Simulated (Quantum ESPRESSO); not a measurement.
## Energy-loss spectra of SnS2 (Berndtite-2T) at finite momentum

What would EELS show for SnS2 (Berndtite-2T) at finite q? The cell comes from an older database entry, whose edges can differ from later determinations, mostly by under a per cent.

Calculated with Quantum ESPRESSO 7.5; DFT, PBE, plane waves with norm-conserving potentials (PseudoDojo), scalar-relativistic, Liouville-Lanczos linear response at finite momentum transfer.

This is a report of a sequence of runs, with most program output left out.

The database entry behind the starting cell differs from later determinations by our own check (c about 0.5 % short), so it need not match the best structure at ambient conditions.

**1. Starting point**

Symmetry: P-3m1, No. 164, trigonal system. Conventional cell: a = 3.639 Å, b = 3.639 Å, c = 5.868 Å, α = 90.00°, β = 90.00°, γ = 120.00°. Nearest to Sn lie 6 S at 2.56 Å. Nearest to S lie 3 Sn at 2.56 Å. Farther neighbours and most contacts between anions are not listed.

**2. Ground state**

The self-consistent density comes first; it also tells whether there is a gap, which decides the occupations and the need for a Drude term.

This step: DFT, PBE, plane waves with norm-conserving potentials (PseudoDojo), scalar-relativistic, ground state (Quantum ESPRESSO 7.5).

scf.in

```
&control
  calculation = 'scf'
  prefix = 'x'
  outdir = './tmp'
  pseudo_dir = './'
  verbosity = 'high'
/
&system
  ibrav = 0
  nat = 3
  ntyp = 2
  ecutwfc = 70
  occupations = 'smearing'
  smearing = 'fd'
  degauss = 0.003675
  nbnd = 17
/
&electrons
  conv_thr = 1e-09
  electron_maxstep = 100
/
ATOMIC_SPECIES
  Sn 1.0 Sn.upf
  S 1.0 S.upf
CELL_PARAMETERS angstrom
  3.639000000016 0.000000000000 0.000000000000
  -1.819500000008 3.151466444386 0.000000000000
  0.000000000000 0.000000000000 5.868000000000
ATOMIC_POSITIONS crystal
  Sn 0.000000000000 0.000000000000 0.000000000000
  S 0.666666666667 0.333333333333 0.750000000000
  S 0.333333333333 0.666666666667 0.250000000000
K_POINTS automatic
  7 7 4 0 0 0
```

The run is started by

```
mpirun -n 4 pw.x -nk 4 -in scf.in
```

It took 9.9 s on 4 MPI ranks of Arm Neoverse V1, shared host; peak memory 0.08 GiB; 39 s of CPU time.

Numbers from this step:

```
total energy           : -201.8 Ry
gap on the k-mesh      : 1.438 eV
direct gap on the mesh : 1.925 eV
```

There is a gap, 1.44 eV on this mesh (points off the mesh can give less).

**3. Ground state with the final occupations**

With the gap or the metal settled, the ground state is repeated with the fitting occupations, and the later steps take its density.

scf.in: that of step 2 with these lines changed.

```diff
@@ -12,6 +12,3 @@
   ecutwfc = 70
-  occupations = 'smearing'
-  smearing = 'fd'
-  degauss = 0.003675
-  nbnd = 17
+  occupations = 'fixed'
 /
```

The run is started by

```
mpirun -n 4 pw.x -nk 4 -in scf.in
```

The job ended after 10 s (4 MPI ranks; peak memory 0.08 GiB; 40 s of CPU time).

**4. Loss function, TDDFT**

At finite momentum transfer the loss function −Im 1/ε shows plasmons and single-particle transitions.

This step: DFT, PBE, plane waves with norm-conserving potentials (PseudoDojo), scalar-relativistic, Liouville-Lanczos linear response at finite momentum transfer (Quantum ESPRESSO 7.5).

eels.in

```
&lr_input
  prefix = 'x'
  outdir = './tmp'
  restart = .false.
/
&lr_control
  calculator = 'lanczos'
  itermax = 300
  q1 = 0.17375
  q2 = 0.0
  q3 = 0.0
  approximation = 'TDDFT'
  pseudo_hermitian = .true.
/
```

spectrum.in

```
&lr_input
  prefix = 'x'
  outdir = './tmp'
  eels = .true.
  itermax0 = 300
  itermax = 20000
  extrapolation = 'osc'
  epsil = 0.02205
  units = 1
  start = 0.0
  end = 40
  increment = 0.08
/
```

The run is started by

```
mpirun -n 4 turbo_eels.x -nk 4 -in eels.in
turbo_spectrum.x -in spectrum.in
```

Run time: 6.6 min. Hardware: 4 MPI ranks; peak memory 0.34 GiB.

Numbers from this step:

| Item | Value |
| --- | --- |
| f-sum rule violated by | 47.38 % |
| centre of weight of the strongest loss peak in the window | 18.46 eV |

|q| = 0.30 Å⁻¹. The momentum lies along (1.00, 0.00, 0.00); sum at mesh points, not converged in k. The loss function −Im 1/ε(q,E), q = 0.30 Å⁻¹ by energy loss; read off at these points:

energy loss (eV), loss function −Im 1/ε(q,E), q = 0.30 Å⁻¹ and a bar:
```
      0.0       0.00 
      2.0       0.00 
      4.0       0.01 
      6.0       0.08 #
      8.0       0.18 ###
     10.0       0.30 ####
     12.0       0.51 #######
     14.0       0.85 ############
     16.0       1.41 ####################
     18.0       2.05 #############################
     18.6       2.11 ##############################
     20.0       1.79 #########################
     22.0       1.03 ###############
     24.0       0.66 #########
     26.0       0.55 ########
     28.0       0.51 #######
     30.0       0.41 ######
     32.0       0.26 ####
     34.0       0.16 ##
     36.0       0.11 ##
     38.0       0.09 #
     40.0       0.08 #
```

The loss function −Im 1/ε(q,E), q = 0.30 Å⁻¹ has its highest peak at 18.6 eV.

**5. Loss function, RPA**

The inverse dielectric function at finite momentum is what electrons and inelastic X-rays measure.

eels.in: that of step 4 with these lines changed.

```diff
@@ -11,3 +11,3 @@
   q3 = 0.0
-  approximation = 'TDDFT'
+  approximation = 'RPA_with_CLFE'
   pseudo_hermitian = .true.
```

spectrum.in is that of step 4.

Run time: 6.5 min. Hardware: 4 MPI ranks; peak memory 0.33 GiB; 26 min of CPU time.

This step gave:

- f-sum rule violated by: 47.61 %
- centre of weight of the strongest loss peak in the window: 18.29 eV

|q| = 0.30 Å⁻¹. The momentum lies along (1.00, 0.00, 0.00); sum at mesh points, not converged in k. Loss function −Im 1/ε(q,E), q = 0.30 Å⁻¹ against energy loss; read off at these points:

| energy loss (eV) | loss function −Im 1/ε(q,E), q = 0.30 Å⁻¹ |
| --- | --- |
| 0.0 | 0 |
| 1.0 | 0.00208 |
| 2.0 | 0.00440 |
| 3.0 | 0.00736 |
| 4.0 | 0.0121 |
| 5.0 | 0.0281 |
| 6.0 | 0.0836 |
| 7.0 | 0.130 |
| 8.0 | 0.176 |
| 9.0 | 0.231 |
| 10.0 | 0.301 |
| 11.0 | 0.395 |
| 12.0 | 0.520 |
| 13.0 | 0.687 |
| 14.0 | 0.901 |
| 15.0 | 1.16 |
| 16.0 | 1.43 |
| 17.0 | 1.67 |
| 18.0 | 1.83 |
| 18.4 | 1.84 |
| 19.0 | 1.81 |
| 20.0 | 1.60 |
| 21.0 | 1.31 |
| 22.0 | 1.03 |
| 23.0 | 0.826 |
| 24.0 | 0.691 |
| 25.0 | 0.610 |
| 26.0 | 0.567 |
| 27.0 | 0.545 |
| 28.0 | 0.529 |
| 29.0 | 0.502 |
| 30.0 | 0.450 |
| 31.0 | 0.377 |
| 32.0 | 0.300 |
| 33.0 | 0.233 |
| 34.0 | 0.182 |
| 35.0 | 0.145 |
| 36.0 | 0.120 |
| 37.0 | 0.103 |
| 38.0 | 0.0914 |
| 39.0 | 0.0847 |
| 40.0 | 0.0811 |

The centre of weight of the strongest loss peak goes from 18.5 to 18.3 eV, at about the same cost.

**6. Summary of results**

```json
{"centre of weight of the strongest loss peak in the window (loss function, TDDFT, q = 0.30 per Å)": "18.5 eV", "centre of weight of the strongest loss peak in the window (loss function, RPA, q = 0.30 per Å)": "18.3 eV"}
```

The centre of weight of the loss peak changes by under 1 % in “loss function, RPA”. At q = 0.30 Å⁻¹ the loss function has distinct maxima near 18.6 eV. Heights and fine structure depend on the k-mesh and the broadening typed, and on the length of the Lanczos chain. The window ends at 40 eV, and stronger loss can lie above it. Excitons are missing, and the PBE gap shifts the onset of loss.

[Machine, clock, banner and «Message from routine» lines are left out of the logs.]

[Logs are printed without paths, hosts, clocks, repeated set-up lines and the standing remarks that a program may print on its own settings, such as how far it seeks lower states.]

[Hosts, paths, dates, database ids (printed as entryN), source tags and the programs' standing remarks are cut or masked in the printed files.]
